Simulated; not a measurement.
# CeTe2: which magnetic order is lowest, part 2 of 3

Wanted: the moments of CeTe2 and the energy of each order that was tried.

Plane-wave spin-polarised DFT; first run at PBE with U = 6 eV on Ce f; each input names its own settings.

So far, largest site moment (μB): step 2 (order 1, typed as ferro ++) 1.000; step 3 (order 2, typed as antiferro +−) 1.00.

The database entry behind the starting cell differs from later determinations by our own check (an axis about 1.1 % long against later determinations), so it need not match the best structure at ambient conditions.

In doubt: a part-filled 4f shell, where there is one, can sit in one of many states, so energies may not be the lowest and differences between runs may mislead.

**4. Order 3, typed as antiferro q=(0,0,1/2) +−+−**

Level of this step: PBE with U = 6 eV on Ce f; plane-wave spin-polarised DFT, collinear, default PAW files, self-consistent single point.

Wavevectors q are in fractions of the reciprocal vectors of the first cell as typed.

The shells start from the occupation matrices of the lowest run so far, in the hope that the orders share one orbital state.

This order needs a doubled cell of 12 atoms.

input.yaml

```yaml
crystal:
  lattice:
    - [4.52, 0.0, 0.0]
    - [0.0, 4.52, 0.0]
    - [0.0, 0.0, 18.24]
  atoms:
    - { symbol: Ce, position: [0.5, 0.0, 0.13], spin: 1.0 }
    - { symbol: Ce, position: [0.5, 0.0, 0.63], spin: -1.0 }
    - { symbol: Ce, position: [0.0, 0.5, 0.37], spin: 1.0 }
    - { symbol: Ce, position: [0.0, 0.5, 0.87], spin: -1.0 }
    - { symbol: Te, position: [0.0, 0.0, 0.0] }
    - { symbol: Te, position: [0.0, 0.0, 0.5] }
    - { symbol: Te, position: [0.5, 0.5, 0.0] }
    - { symbol: Te, position: [0.5, 0.5, 0.5] }
    - { symbol: Te, position: [0.5, 0.0, 0.3125] }
    - { symbol: Te, position: [0.5, 0.0, 0.8125] }
    - { symbol: Te, position: [0.0, 0.5, 0.1875] }
    - { symbol: Te, position: [0.0, 0.5, 0.6875] }
magnetization:
  spin_polarized: true
kpoints:
  mp_grid: { grid: [6, 6, 2] }
hamiltonian:
  xc: pbe
  hubbard:
    occupation_matrices:
      a0_more:
        matrix:
          - [0.0076, 0.0, 0.0, 0.0, -0.0001, 0.0, 0.0]
          - [0.0, 0.3119, -0.3052, 0.0, 0.0, -0.2395, -0.2416]
          - [0.0, -0.3052, 0.3119, 0.0, 0.0, 0.2416, 0.2395]
          - [0.0, 0.0, 0.0, 0.0082, 0.0, 0.0, 0.0]
          - [-0.0001, 0.0, 0.0, 0.0, 0.0053, 0.0, 0.0]
          - [0.0, -0.2395, 0.2416, 0.0, 0.0, 0.1972, 0.192]
          - [0.0, -0.2416, 0.2395, 0.0, 0.0, 0.192, 0.1972]
      a0_less:
        matrix:
          - [0.007, 0.0, 0.0, 0.0, -0.0001, 0.0, 0.0]
          - [0.0, 0.0057, 0.0002, 0.0, 0.0, 0.0022, 0.0002]
          - [0.0, 0.0002, 0.0057, 0.0, 0.0, -0.0002, -0.0022]
          - [0.0, 0.0, 0.0, 0.0075, 0.0, 0.0, 0.0]
          - [-0.0001, 0.0, 0.0, 0.0, 0.0047, 0.0, 0.0]
          - [0.0, 0.0022, -0.0002, 0.0, 0.0, 0.0047, 0.0]
          - [0.0, 0.0002, -0.0022, 0.0, 0.0, 0.0, 0.0047]
      a1_more:
        matrix:
          - [0.0076, 0.0, 0.0, 0.0, 0.0001, 0.0, 0.0]
          - [0.0, 0.3119, 0.3052, 0.0, 0.0, -0.2395, 0.2416]
          - [0.0, 0.3052, 0.3119, 0.0, 0.0, -0.2416, 0.2395]
          - [0.0, 0.0, 0.0, 0.0082, 0.0, 0.0, 0.0]
          - [0.0001, 0.0, 0.0, 0.0, 0.0053, 0.0, 0.0]
          - [0.0, -0.2395, -0.2416, 0.0, 0.0, 0.1972, -0.192]
          - [0.0, 0.2416, 0.2395, 0.0, 0.0, -0.192, 0.1972]
      a1_less:
        matrix:
          - [0.007, 0.0, 0.0, 0.0, 0.0001, 0.0, 0.0]
          - [0.0, 0.0057, -0.0002, 0.0, 0.0, 0.0022, -0.0002]
          - [0.0, -0.0002, 0.0057, 0.0, 0.0, 0.0002, -0.0022]
          - [0.0, 0.0, 0.0, 0.0075, 0.0, 0.0, 0.0]
          - [0.0001, 0.0, 0.0, 0.0, 0.0047, 0.0, 0.0]
          - [0.0, 0.0022, 0.0002, 0.0, 0.0, 0.0047, 0.0]
          - [0.0, -0.0002, -0.0022, 0.0, 0.0, 0.0, 0.0047]
    sites:
      - { site: 0, l: f, u_eff: 6.0, starting_ns: [{ spin: up, occupation_matrix: a0_more }, { spin: down, occupation_matrix: a0_less }] }
      - { site: 1, l: f, u_eff: 6.0, starting_ns: [{ spin: up, occupation_matrix: a0_less }, { spin: down, occupation_matrix: a0_more }] }
      - { site: 2, l: f, u_eff: 6.0, starting_ns: [{ spin: up, occupation_matrix: a1_more }, { spin: down, occupation_matrix: a1_less }] }
      - { site: 3, l: f, u_eff: 6.0, starting_ns: [{ spin: up, occupation_matrix: a1_less }, { spin: down, occupation_matrix: a1_more }] }
scf:
  occupations: { method: fermi_dirac, width: 0.02 }
  lower_state_search: "off"
checkpoint:
  write: ground.run
  compress: false
  write_wavefunctions: false
  write_every: 100000
```

Command:

```bash
dft run input.yaml --threads 4 --pin off --max-ram 8192MiB --backend cpu --events-out ev --progress --plain --runs-dir out
```

Numbers of over 12 decimals in the logs are rounded to 6 here.

The log of the run:

```text
[...]
Crystal: 12 atoms, lattice volume = 372.650 Å³
Basis set: ecut = 420 eV, 7325 PW (Γ)
Bands: 108, of which v1, the nominal top of the filled ones, is band 88 counted from 1 (87 counted from 0)
Symmetry: 8 space group operations
k-points: 20 of 72
[...]
Starting moments: Σ|m| = 4 μB on 4 of 12 sites
[...]
k-point 1 ↑: bands = [... 84 lower, 10.7127, 10.7127, 11.6547, 11.6697, 12.0743, 12.0743, 12.0828, 12.0828, ... 32 higher]
  k-point 2 ↑: bands = [... 84 lower, 10.3306, 10.9815, 11.4220, 11.4675, 11.5510, 11.5559, 12.0911, 12.3955, ... 32 higher]
  k-point 19 ↓: bands = [... 84 lower, 9.8338, 9.8338, 13.2392, 13.2392, 13.3517, 13.3517, 13.7169, 13.7169, ... 32 higher]
Occupation matrices written to <dir>
[key lines of the parts left out:]
SCF converged after 15 iterations (13 of them on 108 bands)
Magnetization: -0.0000 μB (88.0000 up, 88.0000 down)
Free energy (F): -82154.311764 eV
Fermi energy:    11.371566 eV
```

Wall time 1.9 min (4 threads of Arm Neoverse V2, shared host); peak memory 2.3 GiB.

Site moment by atom:

```csv
atom,site moment (μB)
Ce1,1.00
Ce2,-1.00
Ce3,1.00
Ce4,-1.00
Te5,0.00
Te6,0.00
Te7,0.00
Te8,0.00
Te9,-0.01
Te10,0.01
Te11,-0.01
Te12,0.01
```

The run ends antiferromagnetic, with moments up to 1.00 μB.

**5. Order 4, typed as antiferro q=(0,0,1/2) +−−+**

The density is converged from the given moments; the state reached depends on that start.

To compare like with like, the orbital state of the lowest run so far is carried over.

This order needs a doubled cell of 12 atoms.

Edit input.yaml of step 4 so:

```diff
@@ -8,4 +8,4 @@
     - { symbol: Ce, position: [0.5, 0.0, 0.63], spin: -1.0 }
-    - { symbol: Ce, position: [0.0, 0.5, 0.37], spin: 1.0 }
-    - { symbol: Ce, position: [0.0, 0.5, 0.87], spin: -1.0 }
+    - { symbol: Ce, position: [0.0, 0.5, 0.37], spin: -1.0 }
+    - { symbol: Ce, position: [0.0, 0.5, 0.87], spin: 1.0 }
     - { symbol: Te, position: [0.0, 0.0, 0.0] }
@@ -65,4 +65,4 @@
       - { site: 1, l: f, u_eff: 6.0, starting_ns: [{ spin: up, occupation_matrix: a0_less }, { spin: down, occupation_matrix: a0_more }] }
-      - { site: 2, l: f, u_eff: 6.0, starting_ns: [{ spin: up, occupation_matrix: a1_more }, { spin: down, occupation_matrix: a1_less }] }
-      - { site: 3, l: f, u_eff: 6.0, starting_ns: [{ spin: up, occupation_matrix: a1_less }, { spin: down, occupation_matrix: a1_more }] }
+      - { site: 2, l: f, u_eff: 6.0, starting_ns: [{ spin: up, occupation_matrix: a1_less }, { spin: down, occupation_matrix: a1_more }] }
+      - { site: 3, l: f, u_eff: 6.0, starting_ns: [{ spin: up, occupation_matrix: a1_more }, { spin: down, occupation_matrix: a1_less }] }
 scf:
```

The log of the run:

```text
[...]
Crystal: 12 atoms, lattice volume = 372.650 Å³
Basis set: ecut = 420 eV, 7325 PW (Γ)
Bands: 108, of which v1, the nominal top of the filled ones, is band 88 counted from 1 (87 counted from 0)
Symmetry: 8 space group operations
k-points: 20 of 72
[...]
Starting moments: Σ|m| = 4 μB on 4 of 12 sites
[...]
k-point 1 ↑: bands = [... 84 lower, 10.7122, 10.7122, 11.5733, 11.7535, 12.0686, 12.0686, 12.0890, 12.0890, ... 32 higher]
  k-point 2 ↑: bands = [... 84 lower, 10.3304, 10.9813, 11.4219, 11.4679, 11.5475, 11.5600, 12.0735, 12.3974, ... 32 higher]
  k-point 19 ↓: bands = [... 84 lower, 9.8320, 9.8320, 13.2419, 13.2419, 13.3493, 13.3493, 13.7207, 13.7207, ... 32 higher]
Occupation matrices written to <dir>
[key lines of the parts left out:]
SCF converged after 15 iterations (13 of them on 108 bands)
Magnetization: -0.0000 μB (88.0000 up, 88.0000 down)
Free energy (F): -82154.311567 eV
Fermi energy:    11.370591 eV
```

Elapsed: 1.8 min, on 4 threads; peak memory 2.3 GiB; 7.3 min of CPU time.

The run ends antiferromagnetic, with moments up to 1.00 μB.

**6. Order 5, typed as antiferro q=(0,1/2,0) +−+−**

The density is converged from the given moments; the state reached depends on that start.

To compare like with like, the orbital state of the lowest run so far is carried over.

This order needs a doubled cell of 12 atoms.

This run holds the same structure in another cell (b 4.520 → 9.040 Å, c 18.240 → 9.120 Å).

Edit input.yaml of step 5 so:

```diff
@@ -3,17 +3,17 @@
     - [4.52, 0.0, 0.0]
-    - [0.0, 4.52, 0.0]
-    - [0.0, 0.0, 18.24]
+    - [0.0, 9.04, 0.0]
+    - [0.0, 0.0, 9.12]
   atoms:
-    - { symbol: Ce, position: [0.5, 0.0, 0.13], spin: 1.0 }
-    - { symbol: Ce, position: [0.5, 0.0, 0.63], spin: -1.0 }
-    - { symbol: Ce, position: [0.0, 0.5, 0.37], spin: -1.0 }
-    - { symbol: Ce, position: [0.0, 0.5, 0.87], spin: 1.0 }
+    - { symbol: Ce, position: [0.5, 0.0, 0.26], spin: 1.0 }
+    - { symbol: Ce, position: [0.5, 0.5, 0.26], spin: -1.0 }
+    - { symbol: Ce, position: [0.0, 0.25, 0.74], spin: 1.0 }
+    - { symbol: Ce, position: [0.0, 0.75, 0.74], spin: -1.0 }
     - { symbol: Te, position: [0.0, 0.0, 0.0] }
-    - { symbol: Te, position: [0.0, 0.0, 0.5] }
-    - { symbol: Te, position: [0.5, 0.5, 0.0] }
-    - { symbol: Te, position: [0.5, 0.5, 0.5] }
-    - { symbol: Te, position: [0.5, 0.0, 0.3125] }
-    - { symbol: Te, position: [0.5, 0.0, 0.8125] }
-    - { symbol: Te, position: [0.0, 0.5, 0.1875] }
-    - { symbol: Te, position: [0.0, 0.5, 0.6875] }
+    - { symbol: Te, position: [0.0, 0.5, 0.0] }
+    - { symbol: Te, position: [0.5, 0.25, 0.0] }
+    - { symbol: Te, position: [0.5, 0.75, 0.0] }
+    - { symbol: Te, position: [0.5, 0.0, 0.625] }
+    - { symbol: Te, position: [0.5, 0.5, 0.625] }
+    - { symbol: Te, position: [0.0, 0.25, 0.375] }
+    - { symbol: Te, position: [0.0, 0.75, 0.375] }
 magnetization:
@@ -21,3 +21,3 @@
 kpoints:
-  mp_grid: { grid: [6, 6, 2] }
+  mp_grid: { grid: [6, 3, 4] }
 hamiltonian:
@@ -65,4 +65,4 @@
       - { site: 1, l: f, u_eff: 6.0, starting_ns: [{ spin: up, occupation_matrix: a0_less }, { spin: down, occupation_matrix: a0_more }] }
-      - { site: 2, l: f, u_eff: 6.0, starting_ns: [{ spin: up, occupation_matrix: a1_less }, { spin: down, occupation_matrix: a1_more }] }
-      - { site: 3, l: f, u_eff: 6.0, starting_ns: [{ spin: up, occupation_matrix: a1_more }, { spin: down, occupation_matrix: a1_less }] }
+      - { site: 2, l: f, u_eff: 6.0, starting_ns: [{ spin: up, occupation_matrix: a1_more }, { spin: down, occupation_matrix: a1_less }] }
+      - { site: 3, l: f, u_eff: 6.0, starting_ns: [{ spin: up, occupation_matrix: a1_less }, { spin: down, occupation_matrix: a1_more }] }
 scf:
```

The log of the run:

```text
[...]
Crystal: 12 atoms, lattice volume = 372.650 Å³
Basis set: ecut = 420 eV, 7291 PW (Γ)
Bands: 108, of which v1, the nominal top of the filled ones, is band 88 counted from 1 (87 counted from 0)
Symmetry: 2 space group operations
k-points: 28 of 72 (time reversal used)
[...]
Starting moments: Σ|m| = 4 μB on 4 of 12 sites
[...]
k-point 1 ↑: bands = [... 84 lower, 10.2449, 10.5398, 10.7079, 10.7079, 11.6598, 12.0774, 12.0776, 12.3917, ... 32 higher]
  k-point 2 ↑: bands = [... 84 lower, 10.5822, 10.5825, 10.7717, 10.7719, 11.8568, 12.1206, 12.1207, 13.0190, ... 32 higher]
  k-point 27 ↓: bands = [... 84 lower, 9.7848, 9.7848, 10.9173, 10.9173, 12.5620, 12.5620, 13.2921, 13.2921, ... 32 higher]
Occupation matrices written to <dir>
[key lines of the parts left out:]
SCF converged after 15 iterations (13 of them on 108 bands)
Magnetization: 0.0000 μB (88.0000 up, 88.0000 down)
Free energy (F): -82154.312325 eV
Fermi energy:    11.370439 eV
```

It took 81 s on 4 threads; peak memory 2.4 GiB; 5.3 min of CPU time.

The run ends antiferromagnetic, with moments up to 1.00 μB, 0.0883 meV an atom below the first run in free energy.

**7. Start 6: antiferro q=(1/2,1/2,0) +−+−**

To compare like with like, the orbital state of the lowest run so far is carried over.

This order needs a doubled cell of 12 atoms.

This run holds the same structure in another cell (a 4.520 → 9.040 Å, b 9.040 → 6.392 Å, γ 90.0 → 45.0°).

input.yaml

```yaml
crystal:
  lattice:
    - [9.04, 0.0, 0.0]
    - [4.52, 4.52, 0.0]
    - [0.0, 0.0, 9.12]
  atoms:
    - { symbol: Ce, position: [0.25, 0.0, 0.26], spin: 1.0 }
    - { symbol: Ce, position: [0.75, 0.0, 0.26], spin: -1.0 }
    - { symbol: Ce, position: [0.75, 0.5, 0.74], spin: 1.0 }
    - { symbol: Ce, position: [0.25, 0.5, 0.74], spin: -1.0 }
    - { symbol: Te, position: [0.0, 0.0, 0.0] }
    - { symbol: Te, position: [0.5, 0.0, 0.0] }
    - { symbol: Te, position: [0.0, 0.5, 0.0] }
    - { symbol: Te, position: [0.5, 0.5, 0.0] }
    - { symbol: Te, position: [0.25, 0.0, 0.625] }
    - { symbol: Te, position: [0.75, 0.0, 0.625] }
    - { symbol: Te, position: [0.75, 0.5, 0.375] }
    - { symbol: Te, position: [0.25, 0.5, 0.375] }
magnetization:
  spin_polarized: true
kpoints:
  mp_grid: { grid: [3, 6, 4] }
hamiltonian:
  xc: pbe
  hubbard:
    occupation_matrices:
      a0_more:
        matrix:
          - [0.0076, 0.0, 0.0, 0.0, -0.0001, 0.0, 0.0]
          - [0.0, 0.3119, -0.3053, 0.0, 0.0, -0.2394, -0.2416]
          - [0.0, -0.3053, 0.3121, 0.0, 0.0, 0.2415, 0.2396]
          - [0.0, 0.0, 0.0, 0.0082, 0.0, 0.0, 0.0]
          - [-0.0001, 0.0, 0.0, 0.0, 0.0053, 0.0, 0.0]
          - [0.0, -0.2394, 0.2415, 0.0, 0.0, 0.197, 0.1919]
          - [0.0, -0.2416, 0.2396, 0.0, 0.0, 0.1919, 0.1972]
      a0_less:
        matrix:
          - [0.007, 0.0, 0.0, 0.0, -0.0001, 0.0, 0.0]
          - [0.0, 0.0057, 0.0002, 0.0, 0.0, 0.0023, 0.0002]
          - [0.0, 0.0002, 0.0058, 0.0, 0.0, -0.0002, -0.0022]
          - [0.0, 0.0, 0.0, 0.0075, 0.0, 0.0, 0.0]
          - [-0.0001, 0.0, 0.0, 0.0, 0.0047, 0.0, 0.0]
          - [0.0, 0.0023, -0.0002, 0.0, 0.0, 0.0047, 0.0]
          - [0.0, 0.0002, -0.0022, 0.0, 0.0, 0.0, 0.0047]
      a1_more:
        matrix:
          - [0.0076, 0.0, 0.0, 0.0, 0.0001, 0.0, 0.0]
          - [0.0, 0.3119, 0.3053, 0.0, 0.0, -0.2394, 0.2416]
          - [0.0, 0.3053, 0.3121, 0.0, 0.0, -0.2415, 0.2396]
          - [0.0, 0.0, 0.0, 0.0082, 0.0, 0.0, 0.0]
          - [0.0001, 0.0, 0.0, 0.0, 0.0053, 0.0, 0.0]
          - [0.0, -0.2394, -0.2415, 0.0, 0.0, 0.197, -0.1919]
          - [0.0, 0.2416, 0.2396, 0.0, 0.0, -0.1919, 0.1972]
      a1_less:
        matrix:
          - [0.007, 0.0, 0.0, 0.0, 0.0001, 0.0, 0.0]
          - [0.0, 0.0057, -0.0002, 0.0, 0.0, 0.0023, -0.0002]
          - [0.0, -0.0002, 0.0058, 0.0, 0.0, 0.0002, -0.0022]
          - [0.0, 0.0, 0.0, 0.0075, 0.0, 0.0, 0.0]
          - [0.0001, 0.0, 0.0, 0.0, 0.0047, 0.0, 0.0]
          - [0.0, 0.0023, 0.0002, 0.0, 0.0, 0.0047, 0.0]
          - [0.0, -0.0002, -0.0022, 0.0, 0.0, 0.0, 0.0047]
    sites:
      - { site: 0, l: f, u_eff: 6.0, starting_ns: [{ spin: up, occupation_matrix: a0_more }, { spin: down, occupation_matrix: a0_less }] }
      - { site: 1, l: f, u_eff: 6.0, starting_ns: [{ spin: up, occupation_matrix: a0_less }, { spin: down, occupation_matrix: a0_more }] }
      - { site: 2, l: f, u_eff: 6.0, starting_ns: [{ spin: up, occupation_matrix: a1_more }, { spin: down, occupation_matrix: a1_less }] }
      - { site: 3, l: f, u_eff: 6.0, starting_ns: [{ spin: up, occupation_matrix: a1_less }, { spin: down, occupation_matrix: a1_more }] }
scf:
  occupations: { method: fermi_dirac, width: 0.02 }
  lower_state_search: "off"
checkpoint:
  write: ground.run
  compress: false
  write_wavefunctions: false
  write_every: 100000
```

The log of the run:

```text
[...]
Crystal: 12 atoms, lattice volume = 372.650 Å³
Basis set: ecut = 420 eV, 7323 PW (Γ)
Bands: 108, of which v1, the nominal top of the filled ones, is band 88 counted from 1 (87 counted from 0)
Symmetry: 2 space group operations
k-points: 30 of 72 (time reversal used)
[...]
Starting moments: Σ|m| = 4 μB on 4 of 12 sites
[...]
k-point 1 ↑: bands = [... 84 lower, 10.7080, 10.7082, 11.6591, 12.0773, 12.0776, 12.3908, 13.1558, 13.2892, ... 32 higher]
  k-point 2 ↑: bands = [... 84 lower, 10.7715, 10.7717, 11.8560, 12.1204, 12.1207, 13.0147, 13.1079, 13.2201, ... 32 higher]
  k-point 29 ↓: bands = [... 84 lower, 10.0798, 10.0944, 10.2599, 10.2713, 11.9669, 11.9871, 12.9288, 12.9582, ... 32 higher]
Occupation matrices written to <dir>
[key lines of the parts left out:]
SCF converged after 15 iterations (13 of them on 108 bands)
Magnetization: 0.0000 μB (88.0000 up, 88.0000 down)
Free energy (F): -82154.312373 eV
Fermi energy:    11.370126 eV
```

Run time: 91 s. Hardware: 4 threads; peak memory 2.6 GiB.

The run ends antiferromagnetic, with moments up to 1.00 μB, 0.0923 meV an atom below the first run in free energy.

(Continued in part 3 of 3.)

[Logs and program files are shortened in this print: banners, set-up blocks, solver, clock and traceback lines can be left out without a mark of their own.]

[Logs are printed without paths, hosts, clocks, repeated set-up lines and the standing remarks that a program may print on its own settings, such as how far it seeks lower states.]

[Hosts, paths, dates, database ids (printed as entryN), source tags and the programs' standing remarks are cut or masked in the printed files.]

[Where a cell is said to come from a database of computed structures, the database is the Materials Project.]
